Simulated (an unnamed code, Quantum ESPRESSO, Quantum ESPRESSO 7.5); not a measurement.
# Work-function anisotropy of V

Which face of V holds its electrons most tightly, and does packing explain the order?

Main program and level: Quantum ESPRESSO 7.5; plane-wave DFT, PBE, GBRV ultrasoft pseudopotentials (geometry and cross-check by the unnamed code with PAW datasets; geometry under PBE).

Experimental background.

For V (polycrystalline sample, no single face), “Anisotropic work function of elemental crystals” (2019, arxiv:1902.07811) quotes earlier work: work function, loosely compared (polycrystalline sample, no single face) 4.3 eV.

## Step 1: The structure

The cell holds 7 atoms: 7 V. Cell: a = 2.615 Å, b = 2.615 Å, c = 28.813 Å, α = 90.0°, β = 90.0°, γ = 70.5°. It derives from V. Vacuum lies along c.

This run has no spin polarisation, although V can carry a moment. A spin-polarised state was not tried and may lie lower.

## Step 2: Relaxation with the unnamed code of (110)

A relaxation in the unnamed code fixes the structure of this slab for the runs on it.

Contents of input.yaml:

```yaml
crystal:
  lattice:
    - [2.1354624792, -1.51, 0.0]
    - [2.1354624792, 1.51, 0.0]
    - [0.0, 0.0, 28.8127748751]
  atoms:
    - { symbol: V, position: [0.0, 0.0, 0.2776546179] }
    - { symbol: V, position: [0.5, 0.5, 0.3517697453] }
    - { symbol: V, position: [0.0, 0.0, 0.4258848726] }
    - { symbol: V, position: [0.5, 0.5, 0.5] }
    - { symbol: V, position: [0.0, 0.0, 0.5741151274] }
    - { symbol: V, position: [0.5, 0.5, 0.6482302547] }
    - { symbol: V, position: [0.0, 0.0, 0.7223453821] }
kpoints:
  mp_grid: { grid: [12, 12, 1] }
hamiltonian:
  xc: pbe
scf:
  occupations: { method: fermi_dirac, width: 0.1 }
  convergence: { dr2_threshold: 1.0e-08 }
efield:
  axis: 3
  dipole_correction: true
  ramp_position: 0.97
  ramp_width: 0.04
relax:
  f_tol: 0.01
  constraints: [{ sites: [2, 3, 4] }]
output:
  write_potential: true
  write_density: true
  volumetric_format: npy
```

Run with:

```bash
> dft run input.yaml --threads 4 --pin off --max-ram 8192MiB --backend cpu --events-out ev --progress --plain --runs-dir out
```

Numbers of over 12 decimals in the logs are rounded to 6 here.

Output:

```text
Engine: dft, aarch64-unknown-linux-gnu
Pseudopotentials: kind: paw
Pseudopotential: V, paw, valence charge 13, recommended cutoff 420 eV (normal), V.paw
Functional definition: PBE
  parameter kappa = 0.804
  parameter beta = 0.066725
  exchange = pbe_x(kappa = kappa, mu = beta*pi^2/3)
  correlation = pbe_c(beta = beta)
Crystal: 7 atoms, lattice volume = 185.816 Å³
Basis set: ecut = 420 eV, 3623 PW (Γ), exchange–correlation on 36×36×400 points (8 copies of the dense FFT grid, shifted against one another)
Bands: 55, of which v1, the nominal top of the filled ones, is band 46 counted from 1 (45 counted from 0)
Symmetry: 4 space group operations
k-points: 43 of 144
Non-local potential: V, projectors of the file, l = 0: 3, l = 1: 2, l = 2: 3, l = 3: 1
PAW form: soft (Blöchl's): semilocal exchange-correlation on the pseudo side does not see the compensation charge
PAW one-centre angular grid: V, 590 points (default); XC on 64 Gauss nodes
Initial density: superposition of atomic densities (neutral atoms: chi_scale 0, normalization atom), corrected by the library's trained network
Initial wavefunctions: pseudopotential atomic-orbital guess
Functional: x = pbe(κ = 0.804, μ = 0.219515), c = pbe(β = 0.066725)
SCF iter   1: F=—  HF=-20385.165866 eV  |F-HF|=—  |Δ(HF+E_count)|=         —  Δρ=2.40e-2  dr2=1.98e1  ethr=1.77e-3  p=-0.001 e·Å  D=-1.04e-3 V/Å  ΔV_dip=0.03 eV  dr2_dipole=4.04e-2  V_vac-E_F(+/−)=5.04/5.01 eV  ⟨swp⟩=8.6  Hψ=10144  notcnv=0
efield: sawtooth ramp at fractional position 0.9700 (set: `efield.ramp_position`, or a place that a band, a saddle search or an elastic batch's reference lends), width 0.0400; the density the first Hamiltonian is built on has a dipole p = -0.001 e·Å; the dipole correction subtracts the counter field D = -1.04e-3 V/Å, which shifts the + side's vacuum level by +0.03 eV against the − side's; the planar-averaged density in the ramp window peaks in size at 4.0e-5 e/Å³
preconditioner: auto → LDOS  [metal: Δε(μ)=0.003 eV  Ē_g=2.805 eV  σ=0.100 eV  W_gap=0.01  n_scr=22 (ndim 8)  ℏωp=16.1 eV  f_vac=0.431  D(μ)=12.15/eV (n_scr^D=148)  β→1.0]
SCF iter   2: F=—  HF=-20385.014319 eV  |F-HF|=—  |Δ(HF+E_count)|=   1.52e-1  Δρ=4.17e-3  dr2=1.25e-1  ethr=1.77e-3  p=-0.000 e·Å  D=-3.62e-5 V/Å  ΔV_dip=0.00 eV  dr2_dipole=4.14e-5  V_vac-E_F(+/−)=4.74/4.74 eV  ⟨swp⟩=2.9  Hψ=3092  notcnv=0
SCF iter   3: F=—  HF=-20385.011507 eV  |F-HF|=—  |Δ(HF+E_count)|=   2.81e-3  Δρ=2.64e-3  dr2=2.29e-2  ethr=1.37e-4  p=0.000 e·Å  D=4.40e-6 V/Å  ΔV_dip=-0.00 eV  dr2_dipole=3.15e-6  V_vac-E_F(+/−)=4.80/4.81 eV  ⟨swp⟩=2.8  Hψ=4385  notcnv=0
SCF iter   4: F=—  HF=-20385.008476 eV  |F-HF|=—  |Δ(HF+E_count)|=   3.03e-3  Δρ=4.73e-4  dr2=1.12e-3  ethr=2.52e-5  p=0.000 e·Å  D=3.90e-6 V/Å  ΔV_dip=-0.00 eV  dr2_dipole=3.58e-6  V_vac-E_F(+/−)=4.77/4.77 eV  ⟨swp⟩=2.3  Hψ=3582  notcnv=0
SCF iter   5: F=—  HF=-20385.008546 eV  |F-HF|=—  |Δ(HF+E_count)|=   7.02e-5  Δρ=1.38e-4  dr2=7.05e-5  ethr=1.23e-6  p=-0.000 e·Å  D=-1.39e-6 V/Å  ΔV_dip=0.00 eV  dr2_dipole=2.49e-8  V_vac-E_F(+/−)=4.77/4.77 eV  ⟨swp⟩=2.3  Hψ=3228  notcnv=0
SCF iter   6: F=—  HF=-20385.008433 eV  |F-HF|=—  |Δ(HF+E_count)|=   1.13e-4  Δρ=4.36e-5  dr2=5.95e-6  ethr=7.75e-8  p=-0.000 e·Å  D=-2.66e-6 V/Å  ΔV_dip=0.00 eV  dr2_dipole=8.18e-11  V_vac-E_F(+/−)=4.77/4.77 eV  ⟨swp⟩=2.0  Hψ=3280  notcnv=0
SCF iter   7: F=—  HF=-20385.008449 eV  |F-HF|=—  |Δ(HF+E_count)|=   1.58e-5  Δρ=2.01e-5  dr2=2.33e-6  ethr=6.54e-9  p=-0.000 e·Å  D=-1.43e-6 V/Å  ΔV_dip=0.00 eV  dr2_dipole=8.84e-10  V_vac-E_F(+/−)=4.77/4.77 eV  ⟨swp⟩=2.9  Hψ=3849  notcnv=0
SCF iter   8: F=—  HF=-20385.008449 eV  |F-HF|=—  |Δ(HF+E_count)|=   3.40e-7  Δρ=6.25e-6  dr2=2.74e-7  ethr=2.56e-9  p=-0.000 e·Å  D=-1.16e-7 V/Å  ΔV_dip=0.00 eV  dr2_dipole=9.88e-10  V_vac-E_F(+/−)=4.77/4.77 eV  ⟨swp⟩=2.0  Hψ=2943  notcnv=0
SCF iter   9: F=—  HF=-20385.008449 eV  |F-HF|=—  |Δ(HF+E_count)|=   5.90e-8  Δρ=3.24e-6  dr2=3.29e-8  ethr=3.01e-10  p=0.000 e·Å  D=5.03e-7 V/Å  ΔV_dip=-0.00 eV  dr2_dipole=8.04e-13  V_vac-E_F(+/−)=4.77/4.77 eV  ⟨swp⟩=2.2  Hψ=3140  notcnv=0
SCF iter  10: F=-20385.008449 eV  HF=-20385.008449 eV  |F-HF|=5.37e-9  |Δ(HF+E_count)|=   4.68e-9  Δρ=1.43e-6  dr2=5.45e-9  ethr=1.10e-11  p=0.000 e·Å  D=6.61e-7 V/Å  ΔV_dip=-0.00 eV  dr2_dipole=2.02e-11  V_vac-E_F(+/−)=4.77/4.77 eV  ⟨swp⟩=10.1  Hψ=15413  notcnv=0
SCF 1 converged in 10 iterations: F = -20385.008449 eV  dr2 = 5.45e-9
  greatest PAW one-centre occupation: 1.000 electrons in one spin orbital (limit 2), on the V atom at site 5 (counted from 0), in its partial waves of l = 0
relax step   1: F+E_penalty+E_count = -20385.00844895 eV  Δ(F+E_penalty+E_count) = +0.000e0 eV  max|allowed force component| = 5.503e-1 eV/Å  Δτ_max = 0.0000 Å  (10 SCF iters, accepted)
Initial density: handed on by an earlier stage of this run
Initial wavefunctions: those handed on with the density
SCF iter   1: F=—  HF=-20385.281326 eV  |F-HF|=—  |Δ(HF+E_count)|=         —  Δρ=2.31e-2  dr2=7.62e0  ethr=3.10e-3  p=0.000 e·Å  D=1.94e-6 V/Å  ΔV_dip=-0.00 eV  dr2_dipole=3.66e-8  V_vac-E_F(+/−)=4.81/4.81 eV  ⟨swp⟩=4.5  Hψ=5859  notcnv=0
efield: sawtooth ramp at fractional position 0.9700 (set: `efield.ramp_position`, or a place that a band, a saddle search or an elastic batch's reference lends), width 0.0400; the density the first Hamiltonian is built on has a dipole p = 0.000 e·Å; the dipole correction subtracts the counter field D = 1.94e-6 V/Å, which shifts the + side's vacuum level by -0.00 eV against the − side's; the planar-averaged density in the ramp window peaks in size at 7.5e-6 e/Å³
preconditioner: auto → LDOS  [metal: Δε(μ)=0.008 eV  Ē_g=2.875 eV  σ=0.100 eV  W_gap=0.02  n_scr=22 (ndim 8)  ℏωp=16.1 eV  f_vac=0.443  D(μ)=11.94/eV (n_scr^D=144)  β→1.0]
SCF iter   2: F=—  HF=-20385.145423 eV  |F-HF|=—  |Δ(HF+E_count)|=   1.36e-1  Δρ=7.89e-3  dr2=4.73e-1  ethr=3.10e-3  p=0.000 e·Å  D=2.57e-5 V/Å  ΔV_dip=-0.00 eV  dr2_dipole=2.81e-7  V_vac-E_F(+/−)=4.49/4.49 eV  ⟨swp⟩=2.4  Hψ=3654  notcnv=0
SCF iter   3: F=—  HF=-20385.111369 eV  |F-HF|=—  |Δ(HF+E_count)|=   3.41e-2  Δρ=3.17e-3  dr2=7.20e-2  ethr=5.20e-4  p=0.000 e·Å  D=1.06e-6 V/Å  ΔV_dip=-0.00 eV  dr2_dipole=4.66e-7  V_vac-E_F(+/−)=4.73/4.73 eV  ⟨swp⟩=2.8  Hψ=3684  notcnv=0
SCF iter   4: F=—  HF=-20385.100122 eV  |F-HF|=—  |Δ(HF+E_count)|=   1.12e-2  Δρ=8.11e-4  dr2=1.80e-3  ethr=7.91e-5  p=0.000 e·Å  D=7.78e-6 V/Å  ΔV_dip=-0.00 eV  dr2_dipole=1.11e-7  V_vac-E_F(+/−)=4.69/4.69 eV  ⟨swp⟩=3.3  Hψ=4636  notcnv=0
[...]
SCF iter   7: F=—  HF=-20385.112893 eV  |F-HF|=—  |Δ(HF+E_count)|=   8.21e-6  Δρ=1.76e-5  dr2=1.07e-6  ethr=5.31e-9  p=0.000 e·Å  D=6.70e-7 V/Å  ΔV_dip=-0.00 eV  dr2_dipole=1.87e-10  V_vac-E_F(+/−)=4.68/4.68 eV  ⟨swp⟩=2.2  Hψ=3174  notcnv=0
SCF iter   8: F=—  HF=-20385.112894 eV  |F-HF|=—  |Δ(HF+E_count)|=   3.50e-7  Δρ=9.03e-6  dr2=3.89e-7  ethr=1.17e-9  p=0.000 e·Å  D=7.51e-7 V/Å  ΔV_dip=-0.00 eV  dr2_dipole=5.69e-12  V_vac-E_F(+/−)=4.68/4.68 eV  ⟨swp⟩=2.2  Hψ=3318  notcnv=0
SCF iter   9: F=—  HF=-20385.112894 eV  |F-HF|=—  |Δ(HF+E_count)|=   3.34e-8  Δρ=2.51e-6  dr2=5.21e-8  ethr=4.27e-10  p=0.000 e·Å  D=8.07e-7 V/Å  ΔV_dip=-0.00 eV  dr2_dipole=5.60e-13  V_vac-E_F(+/−)=4.68/4.68 eV  ⟨swp⟩=2.5  Hψ=3232  notcnv=0
SCF iter  10: F=-20385.112894 eV  HF=-20385.112894 eV  |F-HF|=3.51e-9  |Δ(HF+E_count)|=   2.41e-9  Δρ=8.40e-7  dr2=2.93e-9  ethr=1.10e-11  p=0.000 e·Å  D=8.22e-7 V/Å  ΔV_dip=-0.00 eV  dr2_dipole=1.92e-12  V_vac-E_F(+/−)=4.68/4.68 eV  ⟨swp⟩=10.0  Hψ=15607  notcnv=0
SCF 3 converged in 10 iterations: F = -20385.112894 eV  dr2 = 2.93e-9
  greatest PAW one-centre occupation: 1.000 electrons in one spin orbital (limit 2), on the V atom at site 1 (counted from 0), in its partial waves of l = 0
relax step   3: F+E_penalty+E_count = -20385.11289362 eV  Δ(F+E_penalty+E_count) = -1.274e-2 eV  max|allowed force component| = 3.460e-2 eV/Å  Δτ_max = 0.0571 Å  (10 SCF iters, accepted)
SCF iter   1: F=—  HF=-20385.114126 eV  |F-HF|=—  |Δ(HF+E_count)|=         —  Δρ=1.62e-3  dr2=2.93e-2  ethr=1.86e-4  p=0.000 e·Å  D=8.77e-7 V/Å  ΔV_dip=-0.00 eV  dr2_dipole=3.08e-11  V_vac-E_F(+/−)=4.68/4.68 eV  ⟨swp⟩=2.0  Hψ=3480  notcnv=0
efield: sawtooth ramp at fractional position 0.9700 (set: `efield.ramp_position`, or a place that a band, a saddle search or an elastic batch's reference lends), width 0.0400; the density the first Hamiltonian is built on has a dipole p = 0.000 e·Å; the dipole correction subtracts the counter field D = 8.77e-7 V/Å, which shifts the + side's vacuum level by -0.00 eV against the − side's; the planar-averaged density in the ramp window peaks in size at 5.1e-6 e/Å³
preconditioner: auto → LDOS  [metal: Δε(μ)=0.024 eV  Ē_g=2.858 eV  σ=0.100 eV  W_gap=0.06  n_scr=22 (ndim 8)  ℏωp=16.1 eV  f_vac=0.445  D(μ)=12.39/eV (n_scr^D=148)  β→1.0]
SCF iter   2: F=—  HF=-20385.113475 eV  |F-HF|=—  |Δ(HF+E_count)|=   6.51e-4  Δρ=5.40e-4  dr2=2.10e-3  ethr=3.22e-5  p=0.000 e·Å  D=4.78e-7 V/Å  ΔV_dip=-0.00 eV  dr2_dipole=2.96e-8  V_vac-E_F(+/−)=4.70/4.70 eV  ⟨swp⟩=1.1  Hψ=2761  notcnv=0
SCF iter   3: F=—  HF=-20385.113291 eV  |F-HF|=—  |Δ(HF+E_count)|=   1.84e-4  Δρ=2.02e-4  dr2=2.89e-4  ethr=2.31e-6  p=0.000 e·Å  D=1.34e-6 V/Å  ΔV_dip=-0.00 eV  dr2_dipole=3.48e-10  V_vac-E_F(+/−)=4.69/4.69 eV  ⟨swp⟩=2.4  Hψ=3923  notcnv=0
SCF iter   4: F=—  HF=-20385.113252 eV  |F-HF|=—  |Δ(HF+E_count)|=   3.82e-5  Δρ=5.18e-5  dr2=1.10e-5  ethr=3.17e-7  p=0.000 e·Å  D=1.21e-6 V/Å  ΔV_dip=-0.00 eV  dr2_dipole=8.46e-13  V_vac-E_F(+/−)=4.69/4.69 eV  ⟨swp⟩=2.8  Hψ=4072  notcnv=0
SCF iter   5: F=—  HF=-20385.113158 eV  |F-HF|=—  |Δ(HF+E_count)|=   9.45e-5  Δρ=1.87e-5  dr2=7.89e-7  ethr=1.21e-8  p=0.000 e·Å  D=1.07e-6 V/Å  ΔV_dip=-0.00 eV  dr2_dipole=2.24e-11  V_vac-E_F(+/−)=4.69/4.69 eV  ⟨swp⟩=2.2  Hψ=3271  notcnv=0
SCF iter   6: F=—  HF=-20385.113164 eV  |F-HF|=—  |Δ(HF+E_count)|=   6.07e-6  Δρ=5.79e-6  dr2=9.52e-8  ethr=8.67e-10  p=0.000 e·Å  D=9.63e-7 V/Å  ΔV_dip=-0.00 eV  dr2_dipole=1.18e-11  V_vac-E_F(+/−)=4.69/4.69 eV  ⟨swp⟩=2.2  Hψ=3326  notcnv=0
SCF iter   7: F=—  HF=-20385.113164 eV  |F-HF|=—  |Δ(HF+E_count)|=   6.74e-8  Δρ=2.93e-6  dr2=3.48e-8  ethr=1.05e-10  p=0.000 e·Å  D=8.91e-7 V/Å  ΔV_dip=-0.00 eV  dr2_dipole=2.29e-12  V_vac-E_F(+/−)=4.69/4.69 eV  ⟨swp⟩=3.1  Hψ=4054  notcnv=0
SCF iter   8: F=-20385.113164 eV  HF=-20385.113164 eV  |F-HF|=4.87e-10  |Δ(HF+E_count)|=   1.11e-8  Δρ=1.09e-6  dr2=5.05e-9  ethr=1.10e-11  p=0.000 e·Å  D=8.77e-7 V/Å  ΔV_dip=-0.00 eV  dr2_dipole=2.43e-13  V_vac-E_F(+/−)=4.69/4.69 eV  ⟨swp⟩=8.0  Hψ=15634  notcnv=0
SCF 4 converged in 8 iterations: F = -20385.113164 eV  dr2 = 5.05e-9
relax step   4: F+E_penalty+E_count = -20385.11316400 eV  Δ(F+E_penalty+E_count) = -2.704e-4 eV  max|allowed force component| = 2.743e-4 eV/Å  Δτ_max = 0.0089 Å  (8 SCF iters, accepted)
NSCF: frozen V_eff on 43 k-points
the band table was solved once a step of the walk had ended and its energy, with any forces and stress, was formed, with the checks that follow a solve (10962 applications of the Hamiltonian). They found nothing against the state; the energy, forces and stress were not computed again (output.eigenvalues in the input reference)
WARN: The output density's exchange-correlation potential varies sharply where the density is thin. Do not read a vacuum level from v_tot or v_xc, or from such a field of the output density. On a cell that repeats whose density bears no net charge and no dipole along the vacuum's axis use v_es (v_loc + v_h of the components); under efield.dipole_correction with no amplitude use v_es + v_field, which holds any externa [...]
SCF converged after 8 iterations
Free energy (F): -20385.113164 eV
Harris-Foulkes:  -20385.113164 eV  (|F-HF|=4.87e-10)
Internal energy: -20384.711124 eV  (E = F + TS)
E sigma→0 (E₀):  -20384.912144 eV
Entropy (-TS):   -0.402040 eV (-57.434 meV/atom)
Fermi energy:    6.250679 eV
Dipole field:    D = 0.000000 V/Å  (p = 0.000000 e·Å, saw-weighted, corrected)
Work function:   Φ+ = 4.6857 eV   Φ− = 4.6857 eV
Levels:          The Fermi level and band energies are counted from a zero that moves with the ramp; work functions are not
--- Per-component energies (eV) ---
  E_band       = -1951.610602
  E_kinetic    = 2351.131663
  E_local      = -143267.425381  (includes V_loc(G=0)·N_el)
  E_nonlocal   = -315.672523
  E_hartree    = 70910.447561
  E_xc         = -910.476060
  E_vxc        = -1153.998949  (∫ρ·V_xc dr)
  E_paw        = -7790.453907  (= ΣΔE_a)
  E_vpaw       = -1386.538267  (= ΣTr[D̂ρ^β])
  E_aug_tail   = 0.001848  (compensation charges beyond the density's cutoff)
  E_efield     = 0.000000  (sawtooth field / dipole correction)
  E_vefield    = -0.000005  (∫n·V_field dr)
  E_ewald      = 58637.735675
  E_smearing   = -0.402040  (= −TS)
  E_closure    = -0.000000  (closes the sum)
  Σ components = -20385.113164   (vs F -20385.113164, Δ=0.00e0)
--- Forces (eV/Å), atoms counted from 1 ---
  atom   1  V      0.00000000     0.00000000    -0.00021077
  atom   2  V      0.00000000     0.00000000     0.00027405
  atom   3  V      0.00000000     0.00000000     0.16246245
  atom   4  V      0.00000000     0.00000000     0.00000000
  atom   5  V      0.00000000     0.00000000    -0.16246224
  atom   6  V      0.00000000     0.00000000    -0.00027430
  atom   7  V      0.00000000     0.00000000     0.00021088
  max |Σ_I F_I| component: 7.87e-8 eV/Å
--- Band table (eV; the first three rows and the last of 43) ---
  k-point 0: bands = [... 42 lower, 6.4405, 6.4409, 6.4648, 6.5860, 6.6180, 6.6221, 6.7413, 6.7653, ... 5 higher]
  k-point 1: bands = [... 42 lower, 6.2775, 6.2782, 6.4566, 6.5123, 6.5224, 6.6998, 6.7052, 6.9750, ... 5 higher]
  k-point 2: bands = [... 42 lower, 5.9750, 6.1001, 6.1740, 6.3080, 6.3840, 6.4851, 6.5949, 7.0283, ... 5 higher]
  k-point 42: bands = [... 42 lower, 6.0355, 6.6367, 6.9653, 7.7837, 7.8683, 7.8831, 8.0592, 8.2941, ... 5 higher]
--- Relaxed structure (4 steps of the walk, 4 accepted, 0 SCFs on fresh bases) ---
  F+E_penalty+E_count = -20385.11316400 eV   max|allowed force component| = 2.743e-4 eV/Å
  atoms:
    - { symbol: V, position: [0.0, 0.0, 0.284232] }
    - { symbol: V, position: [0.5, 0.5, 0.352743] }
    - { symbol: V, position: [0.0, 0.0, 0.4258848726] }
    - { symbol: V, position: [0.5, 0.5, 0.5] }
    - { symbol: V, position: [0.0, 0.0, 0.5741151274] }
    - { symbol: V, position: [0.5, 0.5, 0.647257] }
    - { symbol: V, position: [0.0, 0.0, 0.715768] }
```

Run time: 60 s. Hardware: 4 threads of Arm Neoverse V1, shared host; peak memory 0.68 GiB; 4 min of CPU time.

The steps of the relaxation:

| step | energy less that of the first step (eV) | largest force component (eV/Å) |
| --- | --- | --- |
| 1 | 0.0000 | 0.5503 |
| 2 | -0.0917 | 0.2238 |
| 3 | -0.1044 | 0.0346 |
| 4 | -0.1047 | 0.0003 |

The atoms that moved most (Å):

```
atom     dx     dy      dz  length
  V7  0.000  0.000  -0.189   0.189
  V1  0.000  0.000   0.189   0.189
  V2  0.000  0.000   0.028   0.028
  V6  0.000  0.000  -0.028   0.028
```

The relaxation lowers the energy by 15 meV an atom. Held were the atoms numbered 3, 4 and 5; the forces quoted are those on the free ones.

Numbers from this step:

- free energy: -20385.1132 eV
- energy at zero smearing: -20384.9121 eV
- smearing term TS: 0.4020 eV
- Fermi energy: 6.251 eV
- symmetry operations: 4
- work function of the upper face: 4.686 eV
- work function of the lower face: 4.686 eV
- dipole along the normal: 1.94e-7 e·Å

[end of part 1 of 7]

[Logs are printed without paths, hosts, clocks, repeated set-up lines and the standing remarks that a program may print on its own settings, such as how far it seeks lower states.]

[Hosts, paths, dates, database ids (printed as entryN), source tags and the programs' standing remarks are cut or masked in the printed files.]

[Maps of the electrostatic potential energy from the unnamed code leave out the sawtooth potential of an applied field or a dipole correction, so their vacuum need not be flat; planar profiles and work functions include it.]
